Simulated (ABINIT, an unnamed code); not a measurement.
**Ba2H6Ru (Fm-3m): one start, several treatments of the self-energy**

Aim: compare treatments of exchange, screening and correlation for the gap of Ba2H6Ru (Fm-3m).

Calculated with ABINIT 10.8.3; LDA and many-body steps on it, plane waves.

Report form: the programs' logs are mostly left out.

## 1. The structure

It takes space group Fm-3m (No. 225, cubic). Conventional cell: a = 8.067 Å, b = 8.067 Å, c = 8.067 Å, α = 90.00°, β = 90.00°, γ = 90.00°. Nearest to Ba lie 12 H at 2.87 Å. H has 1 Ru at 1.73 Å and 4 H at 2.44 Å and 4 Ba at 2.87 Å nearest. Nearest to Ru lie 6 H at 1.73 Å. Farther neighbours are not listed.

The cell and positions are those that the Materials Project relaxed with its own functionals (PBE, PBE+U or r2SCAN), kept fixed. Spin-orbit coupling is left out unless a step names it.

## 2. Empty states on the mesh, 2×2×2 mesh, 256 bands

This step: ABINIT 10.8.3; DFT, LDA, plane waves, norm-conserving pseudopotentials.

The sums over transitions need many empty states on a uniform mesh; this step solves for them.

run.abi reads:

```
acell 3*1.0 Angstrom
rprim 
  -0.000000000000 4.033653720000 4.033653720000
  4.033653720000 0.000000000000 4.033653720000
  4.033653720000 4.033653720000 0.000000000000
ntypat 3
znucl 56 1 44
natom 9
typat 1 1 2 2 2 2 2 2 3
xred 
  0.750000000000 0.750000000000 0.750000000000
  0.250000000000 0.250000000000 0.250000000000
  0.785767060000 0.785767060000 0.214232940000
  0.214232940000 0.785767060000 0.214232940000
  0.785767060000 0.214232940000 0.214232940000
  0.214232940000 0.214232940000 0.785767060000
  0.785767060000 0.214232940000 0.785767060000
  0.214232940000 0.785767060000 0.785767060000
  0.000000000000 0.000000000000 0.000000000000
pp_dirpath "pseudos"
pseudos "Ba.upf, H.upf, Ru.upf"
ecut 40
ngkpt 2 2 2
nshiftk 1
shiftk 0 0 0
kptopt 1
chksymbreak 0
iscf -2
irdden 1
istwfk *1
nband 256
nbdbuf 22
tolwfr 1e-09
nstep 60
prtvol 0
indata_prefix "in"
outdata_prefix "out"
tmpdata_prefix "tmp"
```

Run with:

```sh
> OMP_NUM_THREADS=1 mpirun -n 3 abinit run.abi > log
```

Elapsed: 2.1 min, on 3 MPI ranks of Intel Xeon 6975P-C (Granite Rapids), shared host; peak memory 0.41 GiB.

This step gave:

```
gap                                                           : 1.676 eV
k of the valence top                                          : 0, 0, 0
k of the conduction bottom                                    : 0.5, 0.5, 0
least direct gap                                              : 1.908 eV
k points computed                                             : 3
lowest point of the top converged band, above the valence top : 71.2802 eV
```

On this mesh the gap is 1.676 eV.

The density comes from a self-consistent run that is not shown.

## 3. Screening, 2×2×2 mesh, 107 bands, screening to 114.3 eV

The RPA dielectric matrix is built and inverted for each q.

This step: RPA screening on LDA, plane waves, norm-conserving pseudopotentials.

run.abi, as its differences from that of step 2:

```diff
@@ -27,10 +27,11 @@
 chksymbreak 0
-iscf -2
-irdden 1
 istwfk *1
-nband 256
-nbdbuf 22
-tolwfr 1e-09
-nstep 60
-prtvol 0
+occopt 1
+irdwfk 1
+optdriver 3
+nband 107
+ecuteps 4.2
+inclvkb 2
+awtr 1
+symchi 1
 indata_prefix "in"
```

Run with:

```sh
> OMP_NUM_THREADS=1 mpirun -n 4 abinit run.abi > log
```

Elapsed: 19 s, on 4 MPI ranks; peak memory 1.6 GiB.

This step gave:

* ε∞ with local fields, on this mesh, along the program's q direction: 4.659
* the same without local fields: 5.712
* plasma frequency: 21.00 eV
* plane waves in the screening matrix: 339

Local fields lower ε∞ by 18 %. On a Γ-centred mesh this coarse the value itself is usually too large, while a short band sum pulls it down.

## 4. G0W0, Godby-Needs plasmon pole

The self-energy is evaluated for the states that the input lists, and the levels follow from it, in one-shot runs by the linearised quasiparticle equation.

This step: G0W0 on LDA, plane waves, norm-conserving pseudopotentials.

run.abi, as its differences from that of step 3:

```diff
@@ -30,8 +30,17 @@
 irdwfk 1
-optdriver 3
+optdriver 4
 nband 107
+gwcalctyp 0
+ecutsigx 40
+symsigma 1
+nkptgw 2
+kptgw 
+  0.0000000000 0.0000000000 0.0000000000
+  0.5000000000 0.5000000000 0.0000000000
+bdgw 
+  19 23
+  20 23
 ecuteps 4.2
-inclvkb 2
-awtr 1
-symchi 1
+irdscr 1
+ppmodel 1
 indata_prefix "in"
```

Wall time 7.4 s (4 MPI ranks); peak memory 1.3 GiB.

This step gave:

| Quantity | Value |
| --- | --- |
| G0W0 gap on the points computed | 2.532 eV |
| starting gap on the mesh | 1.676 eV |
| k of the valence top | 0, 0, 0 |
| k of the conduction bottom | 0.5, 0.5, 0 |
| Z at the valence top | 0.769 |
| Z at the conduction bottom | 0.819 |
| least direct G0W0 gap on the computed points | 2.805 eV |

The gap on the mesh goes from 1.68 eV to 2.53 eV, a correction of +0.86 eV.

## 5. G0W0, Engel-Farid plasmon pole

run.abi, as its differences from that of step 4:

```diff
@@ -44,3 +44,3 @@
 irdscr 1
-ppmodel 1
+ppmodel 4
 indata_prefix "in"
```

Run time: 5.9 s. Hardware: 4 MPI ranks; peak memory 1.1 GiB.

This step gave:

| Item | Value |
| --- | --- |
| G0W0 gap on the points computed | 2.54 eV |
| starting gap on the mesh | 1.676 eV |
| k of the valence top | 0, 0, 0 |
| k of the conduction bottom | 0.5, 0.5, 0 |
| Z at the valence top | 0.786 |
| Z at the conduction bottom | 0.828 |
| least direct G0W0 gap on the computed points | 2.83 eV |

Against G0W0 in ABINIT (2×2×2 mesh, 107 bands, screening to 114.3 eV, Godby-Needs plasmon pole), the gap moves by +0.008 eV.

## 6. G0W0, Hybertsen-Louie plasmon pole

run.abi, as its differences from that of step 5:

```diff
@@ -44,3 +44,3 @@
 irdscr 1
-ppmodel 4
+ppmodel 2
 indata_prefix "in"
```

Wall time 7.4 s (4 MPI ranks); peak memory 1.3 GiB; 29 s of CPU time.

This step gave:

* G0W0 gap on the points computed: 2.699 eV
* starting gap on the mesh: 1.676 eV
* k of the valence top: 0, 0, 0
* k of the conduction bottom: 0.5, 0.5, 0
* least direct G0W0 gap on the computed points: 3.002 eV

Against G0W0 in ABINIT (2×2×2 mesh, 107 bands, screening to 114.3 eV, Godby-Needs plasmon pole), the gap moves by +0.167 eV.

## 7. One-shot Hartree-Fock

This step: one-shot Hartree-Fock on LDA, plane waves, norm-conserving pseudopotentials.

run.abi, as its differences from that of step 6:

```diff
@@ -31,4 +31,4 @@
 optdriver 4
-nband 107
-gwcalctyp 0
+nband 25
+gwcalctyp 5
 ecutsigx 40
@@ -42,5 +42,4 @@
   20 23
-ecuteps 4.2
-irdscr 1
-ppmodel 2
+ixc_sigma 40
+fftgw 31
 indata_prefix "in"
```

The job ended after 3.8 s (4 MPI ranks; peak memory 1.2 GiB; 14 s of CPU time).

Numbers from this step:

```yaml
quasiparticle_gap_on_the_points_computed: 9.491 eV
starting_gap_on_the_mesh: 1.676 eV
k_of_the_valence_top: 0, 0, 0
k_of_the_conduction_bottom: 0.5, 0.5, 0
least_direct_quasiparticle_gap_on_the_computed_points: 9.671 eV
```

Against G0W0 in ABINIT (2×2×2 mesh, 107 bands, screening to 114.3 eV, Godby-Needs plasmon pole), the gap moves by +6.959 eV.

## 8. Screening, 2×2×2 mesh, 107 bands, screening to 114.3 eV

This step: RPA screening on LDA, plane waves, norm-conserving pseudopotentials.

run.abi, as its differences from that of step 7:

```diff
@@ -30,16 +30,14 @@
 irdwfk 1
-optdriver 4
-nband 25
-gwcalctyp 5
-ecutsigx 40
-symsigma 1
-nkptgw 2
-kptgw 
-  0.0000000000 0.0000000000 0.0000000000
-  0.5000000000 0.5000000000 0.0000000000
-bdgw 
-  19 23
-  20 23
-ixc_sigma 40
-fftgw 31
+optdriver 3
+nband 107
+ecuteps 4.2
+inclvkb 2
+awtr 1
+symchi 1
+gwcalctyp 2
+nfreqre 16
+freqremax 40 eV
+nfreqim 8
+spmeth 1
+nomegasf 120
 indata_prefix "in"
```

Wall time 23 s (4 MPI ranks); peak memory 2.4 GiB.

Numbers from this step:

| Quantity | Value |
| --- | --- |
| ε∞ with local fields, on this mesh, along the program's q direction | 4.694 |
| the same without local fields | 5.764 |
| plasma frequency | 21.00 eV |
| plane waves in the screening matrix | 339 |

## 9. G0W0, contour deformation

This step: G0W0 on LDA, plane waves, norm-conserving pseudopotentials.

run.abi, as its differences from that of step 8:

```diff
@@ -30,14 +30,16 @@
 irdwfk 1
-optdriver 3
+optdriver 4
 nband 107
+gwcalctyp 2
+ecutsigx 40
+symsigma 1
+nkptgw 2
+kptgw 
+  0.0000000000 0.0000000000 0.0000000000
+  0.5000000000 0.5000000000 0.0000000000
+bdgw 
+  19 23
+  20 23
 ecuteps 4.2
-inclvkb 2
-awtr 1
-symchi 1
-gwcalctyp 2
-nfreqre 16
-freqremax 40 eV
-nfreqim 8
-spmeth 1
-nomegasf 120
+irdscr 1
 indata_prefix "in"
```

Run time: 5.9 s. Hardware: 4 MPI ranks; peak memory 1.4 GiB.

This step gave:

```yaml
g0w0_gap_on_the_points_computed: 2.519 eV
starting_gap_on_the_mesh: 1.676 eV
k_of_the_valence_top: 0, 0, 0
k_of_the_conduction_bottom: 0.5, 0.5, 0
least_direct_g0w0_gap_on_the_computed_points: 2.786 eV
```

Against G0W0 in ABINIT (2×2×2 mesh, 107 bands, screening to 114.3 eV, Godby-Needs plasmon pole), the gap moves by −0.013 eV.

## 10. The runs together

Times are wall times on 4 MPI ranks of Intel Xeon 6975P-C (Granite Rapids), shared host, good to a factor of about two. A run's time includes the screening step that it read.

| run | mesh | bands | screening cutoff (eV) | DFT gap (eV) | gap on the mesh (eV) | direct (eV) | ε∞ used | time |
| --- | --- | --- | --- | --- | --- | --- | --- | --- |
| G0W0, Godby-Needs plasmon pole | 2×2×2 | 107 | 114.3 | 1.676 | 2.532 | 2.805 | 4.66 | 26 s |
| G0W0, Engel-Farid plasmon pole | 2×2×2 | 107 | 114.3 | 1.676 | 2.540 | 2.830 | 4.66 | 25 s |
| G0W0, Hybertsen-Louie plasmon pole | 2×2×2 | 107 | 114.3 | 1.676 | 2.699 | 3.002 | 4.66 | 26 s |
| one-shot Hartree-Fock | 2×2×2 | - | - | 1.676 | 9.491 | 9.671 | - | 3.8 s |
| G0W0, contour deformation | 2×2×2 | 107 | 114.3 | 1.676 | 2.519 | 2.786 | 4.69 | 29 s |

## 11. What came out

| Quantity | Value |
| --- | --- |
| G0W0, Godby-Needs plasmon pole | 2.532 eV |
| G0W0, Engel-Farid plasmon pole | 2.540 eV |
| G0W0, Hybertsen-Louie plasmon pole | 2.699 eV |
| one-shot Hartree-Fock | 9.491 eV |
| G0W0, contour deformation | 2.519 eV |
| known limits | not at the basis limit; no spin polarisation; d states lean on the start; no spin-orbit coupling; coarse k mesh |

G0W0, Engel-Farid plasmon pole: +0.008 eV against G0W0, Godby-Needs plasmon pole. G0W0, Hybertsen-Louie plasmon pole: +0.167 eV against G0W0, Godby-Needs plasmon pole. One-shot Hartree-Fock: +6.959 eV against G0W0, Godby-Needs plasmon pole. G0W0, contour deformation: −0.013 eV against G0W0, Godby-Needs plasmon pole. Bare exchange alone opens the gap to 9.49 eV; against G0W0, correlation takes back 6.96 eV. Bands and cutoff are finite, so the gap is not at the basis limit. The miss can reach some tenths of an eV and take either sign; the mesh is an error of its own. In the G0W0 runs levels were corrected at 2 k points alone, so a gap called «on the mesh» is the least over those, and an edge elsewhere would be missed. The 2×2×2 mesh is coarse for this cell, which bears on the long-range parts of exchange and screening. The runs have no spin polarisation. For a closed low-spin shell that is the natural state; where a d or f shell is open it is a constraint, and the gap is then not the crystal's own. With d states at the gap, one-shot GW leans hard on its start. The many-body steps are scalar-relativistic: spin-orbit coupling is not in them.

[Paths, hosts, dates, memory and timing lines, banners, echoed tables and standing remarks are left out of the program output.]

[Logs are printed without paths, hosts, clocks, repeated set-up lines and the standing remarks that a program may print on its own settings, such as how far it seeks lower states.]

[Runs of the session that timed out or met a known fault of the program may be left out.]

[Hosts, paths, dates, database ids (printed as entryN), source tags and the programs' standing remarks are cut or masked in the printed files.]

[G0W0 gaps are taken among the corrected bands and points alone; a level outside them can change the order at an edge.]

[Where the unnamed code stands beside ABINIT at settings called matched, ABINIT's density can come from a denser mesh and the files from another edition; pairs whose starting gaps differed by over 0.03 eV were left out, so agreement reads better than it is.]
